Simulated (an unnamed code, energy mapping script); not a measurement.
## EuO in the rock-salt structure: energy mapping under PBE+U (6 eV)

Wanted: the magnetic order of EuO in the rock-salt structure, its couplings and an estimate of its ordering temperature, by PBE+U (6 eV).

Method: PBE with U = 6 eV on Eu f, ortho-atomic projectors; plane waves, U on orthogonalised atomic orbitals unless named otherwise, collinear spin, no spin–orbit coupling, in the unnamed code.

The experiments to compare with:

For EuO, rock salt (literature value, 300 K), “Epitaxy, stoichiometry, and magnetic properties of Gd-doped EuO films on YSZ (001)” (2009, arxiv:0903.1632) quotes earlier work: lattice constant a (cubic lattice constant) 5.144 Å [Literature value at room temperature, quoted for substrate matching].

“Growth of EuO single crystals at reduced temperatures” (2016, arxiv:1611.07465) quotes from earlier work for EuO, rock salt (undoped EuO, earlier literature): ordering temperature (Curie temperature of pristine EuO) 69 K [literature value quoted for comparison].

Most raw output is cut from this account.

## Step 1: The structure

The structure is cubic, space group Fm-3m (No. 225). Conventional cell: a = 5.180 Å, b = 5.180 Å, c = 5.180 Å, α = 90.00°, β = 90.00°, γ = 90.00°. Nearest to Eu lie 6 O at 2.59 Å. O has 6 Eu at 2.59 Å nearest. rocksalt prototype, lattice guessed from radii. Farther neighbours and most contacts between anions are not listed.

This cell was built for the study (rocksalt prototype, lattice guessed from radii), not taken from an experiment; the compound need not form in this structure.

The cell was relaxed beforehand in the unnamed code under PBE with U = 6 eV on Eu f, ortho-atomic projectors, from parallel moments.

The U corrects the self-interaction that lets semilocal functionals spread d and f electrons too far. Its value here is typed, not computed.

## Step 2: Which atoms carry moments

One run in the crystal's own cell, under PBE with U = 5.4 eV on Eu f, ortho-atomic projectors, shows which elements keep a moment. Transition or f elements with 0.3 μB or more enter the spin model; moments induced on other atoms do not.

input.yaml reads:

```yaml
crystal:
  lattice:
    - [0.0, 2.58989784, 2.58989784]
    - [2.58989784, 0.0, 2.58989784]
    - [2.58989784, 2.58989784, 0.0]
  atoms:
    - { symbol: Eu, position: [0.0, 0.0, 0.0], spin: 7.0 }
    - { symbol: O, position: [0.5, 0.5, 0.5] }
magnetization:
  spin_polarized: true
kpoints:
  mp_grid: { grid: [9, 9, 9] }
hamiltonian:
  xc: pbe
  hubbard:
    sites: [{ species: Eu, l: f, u_eff: 5.4 }]
    projectors: ortho-atomic
scf:
  occupations: { method: fermi_dirac, width: 0.05 }
output:
  eigenvalues: true
```

Command:

```
$ dft run input.yaml --threads 4 --pin off --max-ram 8192MiB --backend cpu --events-out ev --progress --plain --runs-dir out
```

The job ended after 8 s (4 threads of Arm Neoverse N1, shared host; peak memory 0.38 GiB).

Spin moment in the sphere by atom:

| atom | spin moment in the sphere (μB) |
| --- | --- |
| Eu1 | 6.77 |
| O2 | -0.08 |

The run ends ferromagnetic; Eu carries the moments.

## Step 3: Seed run in the crystal's own cell

A corrected shell can settle in several orbital fillings. One parallel run, with an occupation width a fifth wider than the orders use, therefore is to supply the occupation matrices. All orders start from them.

input.yaml, the sections that differ from step 2:

```yaml
hamiltonian:
  xc: pbe
  hubbard:
    sites: [{ species: Eu, l: f, u_eff: 6.0 }]
    projectors: ortho-atomic
scf:
  occupations: { method: fermi_dirac, width: 0.06 }
# crystal, magnetization, kpoints, output: as in step 2
```

It took 6.7 s on 4 threads; peak memory 0.38 GiB.

Numbers from this step:

```
final state                       : ferromagnetic
electrons in the corrected shells : 6.955 e
largest moment                    : 6.773 μB
```

## Step 4: Parallel start in cell A (4 atoms)

Each cell gets its own parallel run on the same mesh, so that most of the mesh error cancels in the differences.

input.yaml reads:

```yaml
crystal:
  lattice:
    - [0.0, -2.58989784, -2.58989784]
    - [0.0, 2.58989784, -2.58989784]
    - [5.17979568, 0.0, 0.0]
  atoms:
    - { symbol: Eu, position: [0.5, 0.5, 0.5], spin: 7.0 }
    - { symbol: Eu, position: [0.0, 0.0, 0.0], spin: 7.0 }
    - { symbol: O, position: [0.5, 0.5, 0.0] }
    - { symbol: O, position: [0.0, 0.0, 0.5] }
magnetization:
  spin_polarized: true
kpoints:
  mp_grid: { grid: [7, 7, 5] }
hamiltonian:
  xc: pbe
  hubbard:
    sites:
      - { species: Eu, l: f, u_eff: 6.0 }
      - { site: 0, l: f, u_eff: 6.0, starting_ns: [{ spin: up, occupation_matrix: eu1_major }, { spin: down, occupation_matrix: eu1_minor }] }
      - { site: 1, l: f, u_eff: 6.0, starting_ns: [{ spin: up, occupation_matrix: eu1_major }, { spin: down, occupation_matrix: eu1_minor }] }
    projectors: ortho-atomic
    occupation_matrices:
      eu1_major:
        matrix:
          - [0.99, 0.0, 0.0, 0.0, 0.0, 0.0, 0.0]
          - [0.0, 0.992, 0.0, 0.0, 0.0, 0.002, 0.0]
          - [0.0, 0.0, 0.992, 0.0, 0.0, 0.0, -0.002]
          - [0.0, 0.0, 0.0, 0.994, 0.0, 0.0, 0.0]
          - [0.0, 0.0, 0.0, 0.0, 0.987, 0.0, 0.0]
          - [0.0, 0.002, 0.0, 0.0, 0.0, 0.991, 0.0]
          - [0.0, 0.0, -0.002, 0.0, 0.0, 0.0, 0.991]
      eu1_minor:
        matrix:
          - [0.004, 0.0, 0.0, 0.0, 0.0, 0.0, 0.0]
          - [0.0, 0.003, 0.0, 0.0, 0.0, -0.001, 0.0]
          - [0.0, 0.0, 0.003, 0.0, 0.0, 0.0, 0.001]
          - [0.0, 0.0, 0.0, 0.002, 0.0, 0.0, 0.0]
          - [0.0, 0.0, 0.0, 0.0, 0.001, 0.0, 0.0]
          - [0.0, -0.001, 0.0, 0.0, 0.0, 0.003, 0.0]
          - [0.0, 0.0, 0.001, 0.0, 0.0, 0.0, 0.003]
scf:
  occupations: { method: fermi_dirac, width: 0.05 }
output:
  eigenvalues: true
  write_density: true
  write_potential: true
  elf: true
  volumetric_format: npy
```

Wall time 16 s (4 threads); peak memory 0.51 GiB.

Spin moment in the sphere by atom:

| atom | spin moment in the sphere (μB) |
| --- | --- |
| Eu1 | 6.77 |
| Eu2 | 6.77 |
| O3 | -0.08 |
| O4 | -0.08 |

The run ends ferromagnetic.

Spin density in the ac plane of the conventional cell at fractional y = 0.000, with atoms of Eu and O within 0.2 Å of it.

Ten even steps from '_' (0 e/Å³) to '@' (14 e/Å³), each cell a mean:
```
##::____________________..++
..________________________..
____________________________
____________________________
____________________________
____________::--..__________
__________..##@@--__________
__________..++##::__________
____________....____________
____________________________
____________________________
____________________________
--..______________________::
@@--____________________..##
```
Columns run along a (5.2 Å), rows up along c (5.2 Å), edges of the conventional cell, whose origin can differ from the input's. Atoms in or near the plane, at fractional coordinates: Eu at (0.50, 0.50), Eu at (0.00, 0.00), O at (0.00, 0.50), O at (0.50, 0.00).

ELF in the ac plane of the conventional cell at fractional y = 0.000, with atoms of Eu and O within 0.2 Å of it. It is the smooth field of the valence electrons, not physical close to the nuclei.

Values, 14 rows by 14 columns, each cell a mean:
```
0.37 0.70 0.65 0.21 0.38 0.77 0.71 0.63 0.78 0.61 0.18 0.45 0.75 0.52
0.75 0.72 0.47 0.13 0.29 0.66 0.77 0.78 0.74 0.48 0.13 0.29 0.65 0.75
0.48 0.37 0.17 0.06 0.13 0.29 0.38 0.40 0.34 0.21 0.07 0.10 0.29 0.45
0.18 0.15 0.09 0.05 0.06 0.13 0.20 0.22 0.16 0.08 0.04 0.07 0.13 0.17
0.63 0.55 0.34 0.10 0.17 0.47 0.65 0.68 0.57 0.30 0.09 0.21 0.48 0.61
0.76 0.78 0.56 0.15 0.37 0.72 0.70 0.65 0.74 0.57 0.17 0.34 0.74 0.79
0.49 0.76 0.63 0.19 0.48 0.74 0.37 0.17 0.64 0.68 0.23 0.40 0.78 0.63
0.61 0.78 0.61 0.18 0.45 0.75 0.51 0.36 0.69 0.65 0.21 0.38 0.77 0.70
0.78 0.73 0.48 0.13 0.29 0.64 0.74 0.74 0.71 0.47 0.13 0.29 0.66 0.77
0.40 0.34 0.21 0.07 0.10 0.29 0.45 0.49 0.38 0.17 0.06 0.13 0.29 0.38
0.22 0.16 0.08 0.04 0.07 0.12 0.16 0.17 0.14 0.09 0.05 0.06 0.12 0.20
0.67 0.57 0.30 0.09 0.21 0.49 0.62 0.64 0.56 0.34 0.10 0.17 0.47 0.65
0.64 0.74 0.57 0.17 0.34 0.73 0.78 0.76 0.78 0.56 0.15 0.37 0.72 0.70
0.17 0.64 0.68 0.23 0.40 0.78 0.61 0.47 0.76 0.63 0.19 0.49 0.74 0.36
```
Columns run along a (5.2 Å), rows up along c (5.2 Å), edges of the conventional cell, whose origin can differ from the input's. Atoms in or near the plane, at fractional coordinates: Eu at (0.50, 0.50), Eu at (0.00, 0.00), O at (0.00, 0.50), O at (0.50, 0.00).

## Step 5: Run 2 (compensated +−; cell A, 4 atoms)

This order reverses 8 of the 12 neighbours at 3.66 Å, 0 of the 6 neighbours at 5.18 Å and 16 of the 24 neighbours at 6.34 Å, counted for an average magnetic atom.

Changes to input.yaml since step 4:

```diff
@@ -7,3 +7,3 @@
     - { symbol: Eu, position: [0.5, 0.5, 0.5], spin: 7.0 }
-    - { symbol: Eu, position: [0.0, 0.0, 0.0], spin: 7.0 }
+    - { symbol: Eu, position: [0.0, 0.0, 0.0], spin: -7.0 }
     - { symbol: O, position: [0.5, 0.5, 0.0] }
@@ -20,3 +20,3 @@
       - { site: 0, l: f, u_eff: 6.0, starting_ns: [{ spin: up, occupation_matrix: eu1_major }, { spin: down, occupation_matrix: eu1_minor }] }
-      - { site: 1, l: f, u_eff: 6.0, starting_ns: [{ spin: up, occupation_matrix: eu1_major }, { spin: down, occupation_matrix: eu1_minor }] }
+      - { site: 1, l: f, u_eff: 6.0, starting_ns: [{ spin: up, occupation_matrix: eu1_minor }, { spin: down, occupation_matrix: eu1_major }] }
     projectors: ortho-atomic
```

The job ended after 17 s (4 threads; peak memory 0.53 GiB; 55 s of CPU time).

Spin moment in the sphere by atom:

| atom | spin moment in the sphere (μB) |
| --- | --- |
| Eu1 | 6.76 |
| Eu2 | -6.76 |
| O3 | 0.03 |
| O4 | -0.03 |

The run ends antiferromagnetic, 19.30 meV a magnetic atom above the parallel order of its cell.

Spin density in the ac plane of the conventional cell at fractional y = 0.000, with atoms of Eu and O within 0.2 Å of it.

Ten even steps from '_' (-14 e/Å³) to '@' (14 e/Å³), each cell a mean:
```
..--====++++====++++======::
========++++====++++========
======++++++++++++++++======
====++++++++++++++++++++====
++++++++++++++++++++++++++++
++++++++++++****++++++++++++
++==++++++++%%@@**++++++++++
++++++++++++##%%**++++++++++
++++++++++++++++++++++++++++
++++++++++++++++++++++++++++
======++++++++++++++++++====
========++++++++++++++======
--======++++====++++======--
__--====++++++==++++======..
```
Columns run along a (5.2 Å), rows up along c (5.2 Å), edges of the conventional cell, whose origin can differ from the input's. Atoms in or near the plane, at fractional coordinates: Eu at (0.50, 0.50), Eu at (0.00, 0.00), O at (0.00, 0.50), O at (0.50, 0.00).

ELF in the ac plane of the conventional cell at fractional y = 0.000, with atoms of Eu and O within 0.2 Å of it. It is the smooth field of the valence electrons, not physical close to the nuclei.

Ten even steps from '0' (0.04) to '9' (0.79), each cell a mean:
```
48824987971596
99513899951389
54101344420035
11000122100011
76301588730257
99614988971499
69715941882497
79715964882498
99513899951389
44200356410134
21000111100012
87302577640158
89714999961498
17824975971594
```
Columns run along a (5.2 Å), rows up along c (5.2 Å), edges of the conventional cell, whose origin can differ from the input's. Atoms in or near the plane, at fractional coordinates: Eu at (0.50, 0.50), Eu at (0.00, 0.00), O at (0.00, 0.50), O at (0.50, 0.00).

## Step 6: Another try at this order

The input is changed once more, to see how this run answers a poor choice.

Changes to input.yaml since step 5:

```diff
@@ -42,8 +42,4 @@
 scf:
-  occupations: { method: fermi_dirac, width: 0.05 }
+  max_iter: 80
 output:
   eigenvalues: true
-  write_density: true
-  write_potential: true
-  elf: true
-  volumetric_format: npy
```

It took 0.04 s on 4 threads; peak memory 0.024 GiB.

The program refused the input before any cycle.

The program's message: “Error: YAML parse error: `scf.occupations.method` is required: fixed only where the cell keeps a band gap throughout the run, explicit beside scf.occupations.values (under evaluate: without them), els …”

The change that led to it: scf.occupations = null.

## Step 7: Run 3 (parallel; cell B, 4 atoms)

The parallel order again, as the reference for this cell.

This run holds the same structure in another cell (c 5.180 → 6.344 Å, α 90.0 → 73.2°, β 90.0 → 73.2°, γ 90.0 → 60.0°).

Changes to input.yaml since step 6:

```diff
@@ -3,9 +3,9 @@
     - [0.0, -2.58989784, -2.58989784]
-    - [0.0, 2.58989784, -2.58989784]
-    - [5.17979568, 0.0, 0.0]
+    - [-2.58989784, 0.0, -2.58989784]
+    - [2.58989784, 2.58989784, -5.17979568]
   atoms:
     - { symbol: Eu, position: [0.5, 0.5, 0.5], spin: 7.0 }
-    - { symbol: Eu, position: [0.0, 0.0, 0.0], spin: -7.0 }
-    - { symbol: O, position: [0.5, 0.5, 0.0] }
-    - { symbol: O, position: [0.0, 0.0, 0.5] }
+    - { symbol: Eu, position: [0.0, 0.0, 0.0], spin: 7.0 }
+    - { symbol: O, position: [0.75, 0.75, 0.75] }
+    - { symbol: O, position: [0.25, 0.25, 0.25] }
 magnetization:
@@ -13,3 +13,3 @@
 kpoints:
-  mp_grid: { grid: [7, 7, 5] }
+  mp_grid: { grid: [8, 8, 8] }
 hamiltonian:
@@ -20,3 +20,3 @@
       - { site: 0, l: f, u_eff: 6.0, starting_ns: [{ spin: up, occupation_matrix: eu1_major }, { spin: down, occupation_matrix: eu1_minor }] }
-      - { site: 1, l: f, u_eff: 6.0, starting_ns: [{ spin: up, occupation_matrix: eu1_minor }, { spin: down, occupation_matrix: eu1_major }] }
+      - { site: 1, l: f, u_eff: 6.0, starting_ns: [{ spin: up, occupation_matrix: eu1_major }, { spin: down, occupation_matrix: eu1_minor }] }
     projectors: ortho-atomic
@@ -42,3 +42,3 @@
 scf:
-  max_iter: 80
+  occupations: { method: fermi_dirac, width: 0.05 }
 output:
```

Run time: 47 s. Hardware: 4 threads; peak memory 0.87 GiB.

The run ends ferromagnetic. For each magnetic atom its energy differs from the parallel run of the first cell by -0.38 meV, an error that one common reference would have brought in.

## Step 8: Order 4: compensated +−, cell B of 4 atoms

This order reverses 6 of the 12 neighbours at 3.66 Å, 6 of the 6 neighbours at 5.18 Å and 12 of the 24 neighbours at 6.34 Å, counted for an average magnetic atom.

Changes to input.yaml since step 7:

```diff
@@ -7,3 +7,3 @@
     - { symbol: Eu, position: [0.5, 0.5, 0.5], spin: 7.0 }
-    - { symbol: Eu, position: [0.0, 0.0, 0.0], spin: 7.0 }
+    - { symbol: Eu, position: [0.0, 0.0, 0.0], spin: -7.0 }
     - { symbol: O, position: [0.75, 0.75, 0.75] }
@@ -20,3 +20,3 @@
       - { site: 0, l: f, u_eff: 6.0, starting_ns: [{ spin: up, occupation_matrix: eu1_major }, { spin: down, occupation_matrix: eu1_minor }] }
-      - { site: 1, l: f, u_eff: 6.0, starting_ns: [{ spin: up, occupation_matrix: eu1_major }, { spin: down, occupation_matrix: eu1_minor }] }
+      - { site: 1, l: f, u_eff: 6.0, starting_ns: [{ spin: up, occupation_matrix: eu1_minor }, { spin: down, occupation_matrix: eu1_major }] }
     projectors: ortho-atomic
```

Run time: 42 s. Hardware: 4 threads; peak memory 0.9 GiB; 2.5 min of CPU time.

The run ends antiferromagnetic, 18.43 meV a magnetic atom above the parallel order of its cell.

## Step 9: Parallel start in cell C (6 atoms)

A new cell needs its own zero of energy.

input.yaml reads:

```yaml
crystal:
  lattice:
    - [0.0, 2.58989784, 2.58989784]
    - [0.0, 2.58989784, -2.58989784]
    - [-7.76969352, -2.58989784, 0.0]
  atoms:
    - { symbol: Eu, position: [0.0, 0.0, 0.0], spin: 7.0 }
    - { symbol: Eu, position: [0.333333333, 0.333333333, 0.666666667], spin: 7.0 }
    - { symbol: Eu, position: [0.666666667, 0.666666667, 0.333333333], spin: 7.0 }
    - { symbol: O, position: [0.833333333, 0.833333333, 0.666666667] }
    - { symbol: O, position: [0.166666667, 0.166666667, 0.333333333] }
    - { symbol: O, position: [0.5, 0.5, 0.0] }
magnetization:
  spin_polarized: true
kpoints:
  mp_grid: { grid: [7, 7, 7] }
hamiltonian:
  xc: pbe
  hubbard:
    sites:
      - { species: Eu, l: f, u_eff: 6.0 }
      - { site: 0, l: f, u_eff: 6.0, starting_ns: [{ spin: up, occupation_matrix: eu1_major }, { spin: down, occupation_matrix: eu1_minor }] }
      - { site: 1, l: f, u_eff: 6.0, starting_ns: [{ spin: up, occupation_matrix: eu1_major }, { spin: down, occupation_matrix: eu1_minor }] }
      - { site: 2, l: f, u_eff: 6.0, starting_ns: [{ spin: up, occupation_matrix: eu1_major }, { spin: down, occupation_matrix: eu1_minor }] }
    projectors: ortho-atomic
    occupation_matrices:
      eu1_major:
        matrix:
          - [0.99, 0.0, 0.0, 0.0, 0.0, 0.0, 0.0]
          - [0.0, 0.992, 0.0, 0.0, 0.0, 0.002, 0.0]
          - [0.0, 0.0, 0.992, 0.0, 0.0, 0.0, -0.002]
          - [0.0, 0.0, 0.0, 0.994, 0.0, 0.0, 0.0]
          - [0.0, 0.0, 0.0, 0.0, 0.987, 0.0, 0.0]
          - [0.0, 0.002, 0.0, 0.0, 0.0, 0.991, 0.0]
          - [0.0, 0.0, -0.002, 0.0, 0.0, 0.0, 0.991]
      eu1_minor:
        matrix:
          - [0.004, 0.0, 0.0, 0.0, 0.0, 0.0, 0.0]
          - [0.0, 0.003, 0.0, 0.0, 0.0, -0.001, 0.0]
          - [0.0, 0.0, 0.003, 0.0, 0.0, 0.0, 0.001]
          - [0.0, 0.0, 0.0, 0.002, 0.0, 0.0, 0.0]
          - [0.0, 0.0, 0.0, 0.0, 0.001, 0.0, 0.0]
          - [0.0, -0.001, 0.0, 0.0, 0.0, 0.003, 0.0]
          - [0.0, 0.0, 0.001, 0.0, 0.0, 0.0, 0.003]
scf:
  occupations: { method: fermi_dirac, width: 0.05 }
output:
  eigenvalues: true
```

It took 56 s on 4 threads; peak memory 0.9 GiB.

The run ends ferromagnetic. For each magnetic atom its energy differs from the parallel run of the first cell by -0.22 meV, an error that one common reference would have brought in.

## Step 10: Run 6 (uncompensated ++−; cell C, 6 atoms)

This order reverses 5.33 of the 12 neighbours at 3.66 Å, 1.33 of the 6 neighbours at 5.18 Å and 16 of the 24 neighbours at 6.34 Å, counted for an average magnetic atom.

Changes to input.yaml since step 9:

```diff
@@ -8,3 +8,3 @@
     - { symbol: Eu, position: [0.333333333, 0.333333333, 0.666666667], spin: 7.0 }
-    - { symbol: Eu, position: [0.666666667, 0.666666667, 0.333333333], spin: 7.0 }
+    - { symbol: Eu, position: [0.666666667, 0.666666667, 0.333333333], spin: -7.0 }
     - { symbol: O, position: [0.833333333, 0.833333333, 0.666666667] }
@@ -23,3 +23,3 @@
       - { site: 1, l: f, u_eff: 6.0, starting_ns: [{ spin: up, occupation_matrix: eu1_major }, { spin: down, occupation_matrix: eu1_minor }] }
-      - { site: 2, l: f, u_eff: 6.0, starting_ns: [{ spin: up, occupation_matrix: eu1_major }, { spin: down, occupation_matrix: eu1_minor }] }
+      - { site: 2, l: f, u_eff: 6.0, starting_ns: [{ spin: up, occupation_matrix: eu1_minor }, { spin: down, occupation_matrix: eu1_major }] }
     projectors: ortho-atomic
```

It took 46 s on 4 threads; peak memory 0.92 GiB; 2.5 min of CPU time.

The run ends ferrimagnetic, 13.85 meV a magnetic atom above the parallel order of its cell.

(Part 1 of 2 ends here.)

[Logs and program files are shortened in this print: banners, set-up blocks, solver, clock and traceback lines can be left out without a mark of their own.]

[Logs are printed without paths, hosts, clocks, repeated set-up lines and the standing remarks that a program may print on its own settings, such as how far it seeks lower states.]

[Hosts, paths, dates, database ids (printed as entryN), source tags and the programs' standing remarks are cut or masked in the printed files.]

[Where a cell is said to come from a database of computed structures, the database is the Materials Project.]
